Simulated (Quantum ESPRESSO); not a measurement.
# Magnetic state of MnPSe3 from several starts

Does MnPSe3 prefer parallel or opposed moments, or none?

Program: Quantum ESPRESSO 7.5. Level of theory: PBE with U = 4 eV on Mn d (ortho-atomic projectors); plane waves with GBRV 1.5 PBE potentials, no spin-orbit coupling. Results are calculated unless marked as measured.

**What experiment says.**

For MnPSe3, layered rhombohedral (polycrystalline, solid-state reaction, 15 K), “Local spin structure in the layered van der Waals materials MnPSxSe3-x” (2024, arxiv:2404.02328) gives, by neutron magnetic PDF: moment (ordered moment per Mn) 4.666 ± 0.149 μB [moment from magnetic PDF fit on powder].

Most raw output is cut from this account.

## 1. The structure

It takes space group R-3 (No. 148, trigonal). Conventional cell: a = 6.400 Å, b = 6.400 Å, c = 20.716 Å, α = 90.00°, β = 90.00°, γ = 120.00°. Mn has 6 Se at 2.73 to 2.74 Å nearest. Nearest to P lie 3 Se at 2.19 Å and 1 P at 2.22 Å. Nearest to Se lie 1 P at 2.19 Å and 2 Mn at 2.73 to 2.74 Å. Farther neighbours and most contacts between anions are not listed.

As a file:

```cif
data_structure
_symmetry_space_group_name_H-M 'P 1'
_symmetry_Int_Tables_number 1
_cell_length_a 7.8318
_cell_length_b 7.8318
_cell_length_c 7.8318
_cell_angle_alpha 48.229
_cell_angle_beta 48.229
_cell_angle_gamma 48.229
_cell_volume 244.92
loop_
_atom_site_label
_atom_site_type_symbol
_atom_site_fract_x
_atom_site_fract_y
_atom_site_fract_z
_atom_site_occupancy
Mn1 Mn 0.83238 0.83238 0.83238 1
Mn2 Mn 0.16762 0.16762 0.16762 1
P3 P 0.55358 0.55358 0.55358 1
P4 P 0.44642 0.44642 0.44642 1
Se5 Se 0.41514 0.74941 0.08893 1
Se6 Se 0.08893 0.41514 0.74941 1
Se7 Se 0.74941 0.08893 0.41514 1
Se8 Se 0.58486 0.25059 0.91107 1
Se9 Se 0.91107 0.58486 0.25059 1
Se10 Se 0.25059 0.91107 0.58486 1
```

The cell comes from Materials Project 2023-11-01, a database of computed structures, and need not be the stable phase.

## 2. Start 1: ferro ++

The signs are those of the starting moments on the seeded atoms, the atoms that are given a moment.

pw.in reads:

```
&CONTROL
  calculation = 'scf'
  prefix = 'pwscf'
  outdir = './tmp'
  pseudo_dir = './pseudo'
  disk_io = 'nowf'
/
&SYSTEM
  ibrav = 0
  celldm(1) = 8
  nat = 10
  ntyp = 3
  ecutwfc = 40
  ecutrho = 280
  nbnd = 56
  occupations = 'smearing'
  smearing = 'fd'
  degauss = 0.00367493
  nspin = 2
  starting_magnetization(1) = 0.3
  starting_magnetization(2) = 0
  starting_magnetization(3) = 0
/
&ELECTRONS
  conv_thr = 2d-08
  electron_maxstep = 150
  mixing_beta = 0.3
/
ATOMIC_SPECIES
Mn     54.9380 mn_pbe_v1.5.uspp.F.UPF
P      30.9738 p_pbe_v1.5.uspp.F.UPF
Se     78.9710 se_pbe_v1.uspp.F.UPF
CELL_PARAMETERS alat
   0.7558385856790    0.4363836109003    1.6311873965189
  -0.7558385856790    0.4363836109003    1.6311873965189
   0.0000000000000   -0.8727672218006    1.6311873965189
ATOMIC_POSITIONS crystal
Mn      0.8323828600    0.8323828600    0.8323828600
Mn      0.1676171400    0.1676171400    0.1676171400
P       0.5535793900    0.5535793900    0.5535793900
P       0.4464206100    0.4464206100    0.4464206100
Se      0.4151439300    0.7494138000    0.0889330100
Se      0.0889330100    0.4151439300    0.7494138000
Se      0.7494138000    0.0889330100    0.4151439300
Se      0.5848560700    0.2505862000    0.9110669900
Se      0.9110669900    0.5848560700    0.2505862000
Se      0.2505862000    0.9110669900    0.5848560700
K_POINTS automatic
4 4 4 0 0 0
HUBBARD {ortho-atomic}
U Mn-3d 4.0000
```

The run is started by

```bash
OMP_NUM_THREADS=1 mpirun -n 4 pw.x -nk 4 -in pw.in > pw.out
```

Elapsed: 72 s, on 4 MPI ranks of Intel Xeon 6975P-C (Granite Rapids), shared host; peak memory 1.4 GiB; 4.8 min of CPU time.

Spin moment in the atom's sphere by atom:

| atom | spin moment in the atom's sphere (μB) |
| --- | --- |
| Mn1 | 4.52 |
| Mn2 | 4.52 |
| P3 | 0.02 |
| P4 | 0.02 |
| Se5 | 0.02 |
| Se6 | 0.02 |
| Se7 | 0.02 |
| Se8 | 0.02 |
| Se9 | 0.02 |
| Se10 | 0.02 |

Numbers from this step:

```
smearing term TS       : 6.44e-7 eV
magnetization          : 10 μB
absolute magnetization : 10.03 μB
final state            : ferromagnetic
```

## 3. Start 2: antiferro +−

pw.in, as its differences from that of step 2:

```diff
@@ -11,6 +11,6 @@
   nat = 10
-  ntyp = 3
+  ntyp = 4
   ecutwfc = 40
   ecutrho = 280
-  nbnd = 56
+  nbnd = 51
   occupations = 'smearing'
@@ -20,4 +20,5 @@
   starting_magnetization(1) = 0.3
-  starting_magnetization(2) = 0
+  starting_magnetization(2) = -0.3
   starting_magnetization(3) = 0
+  starting_magnetization(4) = 0
 /
@@ -29,3 +30,4 @@
 ATOMIC_SPECIES
-Mn     54.9380 mn_pbe_v1.5.uspp.F.UPF
+Mn1    54.9380 mn_pbe_v1.5.uspp.F.UPF
+Mn2    54.9380 mn_pbe_v1.5.uspp.F.UPF
 P      30.9738 p_pbe_v1.5.uspp.F.UPF
@@ -37,4 +39,4 @@
 ATOMIC_POSITIONS crystal
-Mn      0.8323828600    0.8323828600    0.8323828600
-Mn      0.1676171400    0.1676171400    0.1676171400
+Mn1     0.8323828600    0.8323828600    0.8323828600
+Mn2     0.1676171400    0.1676171400    0.1676171400
 P       0.5535793900    0.5535793900    0.5535793900
@@ -50,2 +52,3 @@
 HUBBARD {ortho-atomic}
-U Mn-3d 4.0000
+U Mn1-3d 4.0000
+U Mn2-3d 4.0000
```

It took 91 s on 4 MPI ranks; peak memory 1.4 GiB.

Spin moment in the atom's sphere by atom:

| atom | spin moment in the atom's sphere (μB) |
| --- | --- |
| Mn1 | 4.50 |
| Mn2 | -4.50 |
| P3 | 0.00 |
| P4 | 0.00 |
| Se5 | 0.00 |
| Se6 | 0.00 |
| Se7 | 0.00 |
| Se8 | 0.00 |
| Se9 | 0.00 |
| Se10 | 0.00 |

Numbers from this step:

* smearing term TS: 2.00e-9 eV
* magnetization: 0 μB
* absolute magnetization: 9.7 μB
* final state: antiferromagnetic

## 4. Run 3, typed as no spin polarisation

pw.in, as its differences from that of step 3:

```diff
@@ -11,3 +11,3 @@
   nat = 10
-  ntyp = 4
+  ntyp = 3
   ecutwfc = 40
@@ -18,7 +18,2 @@
   degauss = 0.00367493
-  nspin = 2
-  starting_magnetization(1) = 0.3
-  starting_magnetization(2) = -0.3
-  starting_magnetization(3) = 0
-  starting_magnetization(4) = 0
 /
@@ -30,4 +25,3 @@
 ATOMIC_SPECIES
-Mn1    54.9380 mn_pbe_v1.5.uspp.F.UPF
-Mn2    54.9380 mn_pbe_v1.5.uspp.F.UPF
+Mn     54.9380 mn_pbe_v1.5.uspp.F.UPF
 P      30.9738 p_pbe_v1.5.uspp.F.UPF
@@ -39,4 +33,4 @@
 ATOMIC_POSITIONS crystal
-Mn1     0.8323828600    0.8323828600    0.8323828600
-Mn2     0.1676171400    0.1676171400    0.1676171400
+Mn      0.8323828600    0.8323828600    0.8323828600
+Mn      0.1676171400    0.1676171400    0.1676171400
 P       0.5535793900    0.5535793900    0.5535793900
@@ -52,3 +46,2 @@
 HUBBARD {ortho-atomic}
-U Mn1-3d 4.0000
-U Mn2-3d 4.0000
+U Mn-3d 4.0000
```

The job ended after 70 s (4 MPI ranks; peak memory 1.1 GiB).

This step gave:

| Property | Result |
| --- | --- |
| smearing term TS | 0.08060 eV |
| final state | non-magnetic (no spin polarisation) |

## 5. An input with a fault

One input was spoiled on purpose, to see how the program answers.

pw.in, as its differences from that of step 4:

```diff
@@ -9,3 +9,2 @@
   ibrav = 0
-  celldm(1) = 8
   nat = 10
@@ -14,3 +13,3 @@
   ecutrho = 280
-  nbnd = 51
+  nbnd = 56
   occupations = 'smearing'
@@ -18,6 +17,10 @@
   degauss = 0.00367493
+  nspin = 2
+  starting_magnetization(1) = 0.3
+  starting_magnetization(2) = 0
+  starting_magnetization(3) = 0
 /
 &ELECTRONS
-  conv_thr = 2d-08
-  electron_maxstep = 150
+  conv_thr = 1d-18
+  electron_maxstep = 100
   mixing_beta = 0.3
@@ -28,6 +31,6 @@
 Se     78.9710 se_pbe_v1.uspp.F.UPF
-CELL_PARAMETERS alat
-   0.7558385856790    0.4363836109003    1.6311873965189
-  -0.7558385856790    0.4363836109003    1.6311873965189
-   0.0000000000000   -0.8727672218006    1.6311873965189
+CELL_PARAMETERS angstrom
+   3.1997804373    1.8473940968    6.9054975756
+  -3.1997804373    1.8473940968    6.9054975756
+   0.0000000000   -3.6947881936    6.9054975756
 ATOMIC_POSITIONS crystal
```

Wall time 4 min (4 MPI ranks); peak memory 1.4 GiB.

Residual by cycle:

cycle, log10 residual and a bar from the least value:
```
        1        0.7 ##############################
        5       -2.5 ########################
        8       -4.7 ####################
       12       -8.0 ##############
       15      -10.0 ##########
       19      -12.6 #####
       22      -14.0 ###
       26      -15.3 
       29      -15.3 
       33      -15.4 
       36      -15.4 
       40      -15.4
```

The run was cut off at its time limit.

After 40 cycles the residual stands at 4.4e-16.

The fault put into the input: a threshold that can't be met.

## 6. The states side by side

An order is kept where moments of 0.15 μB or more survive with the typed signs; meshes match where a doubled cell samples the same k points as the first cell.

Orders:

| start | final state | typed order kept | energy over the lowest (meV a seeded atom) | largest site moment (μB) | net moment (μB a cell of the first run) | mesh matched | CPU time (s) |
| --- | --- | --- | --- | --- | --- | --- | --- |
| ferro ++ | ferromagnetic | yes | 26.15 | 4.519 | 10 | yes | 287.2 |
| antiferro +- | antiferromagnetic | yes | 0 | 4.498 | 0 | yes | 363.1 |
| no spin polarisation | non-magnetic | - | 4248 | 0 | 0 | yes | 278.3 |

## 7. Occupations of the corrected shells in the lowest state

Occupations of the Hubbard shells:

| block | type | shell | spin | electrons | occupation numbers |
| --- | --- | --- | --- | --- | --- |
| 1 | Mn1 | 3d | up | 4.971 | 0.993 0.993 0.994 0.994 0.996 |
| 1 | Mn1 | 3d | down | 0.2955 | 0.017 0.017 0.022 0.119 0.119 |
| 2 | Mn2 | 3d | up | 0.2955 | 0.017 0.017 0.022 0.119 0.119 |
| 2 | Mn2 | 3d | down | 4.971 | 0.993 0.993 0.994 0.994 0.996 |

## 8. Outcome

```yaml
lowest_state_found: antiferromagnetic (from antiferro +-)
largest_site_moment: 4.50 μB
next_state_with_moments: ferromagnetic, 26.1 meV a seeded atom higher
state_without_moments_under_the_same_u: 4248 meV a seeded atom higher
```

**Reading.** Under a U the spinless run pays the Hubbard penalty of a partly filled shell, so its energy overstates what forming the moments gains. Only these 3 starts were compared; other wavevectors, canted and longer-period orders were not. A computed site moment is spin alone and hangs on the region that is counted: the program's spheres do not touch and miss the tail of the moment. Measured moments hold any orbital part as well, and belong to the order of the sample, which need not be the order of this run. In another run degenerate orbitals of a corrected shell are partly filled, so under the U its energy may be too high.

Comparison with the measured values:

```
        quantity  measured  in the sphere  projected shell
moment (Mn) (μB)     4.666  4.50 (-3.6 %)    4.68 (+0.2 %)
```

Measured values from arxiv:2404.02328 (2024).

How well it matches: For the moment, of the levels listed nearest comes projected shell (+0.2 %) and farthest in the sphere (-3.6 %). No cell relaxation is part of this session.

[Logs and program files are shortened in this print: banners, set-up blocks, solver, clock and traceback lines can be left out without a mark of their own.]

[Logs are printed without paths, hosts, clocks, repeated set-up lines and the standing remarks that a program may print on its own settings, such as how far it seeks lower states.]

[Hosts, paths, dates, database ids (printed as entryN), source tags and the programs' standing remarks are cut or masked in the printed files.]

[Where a cell is said to come from a database of computed structures, the database is the Materials Project.]
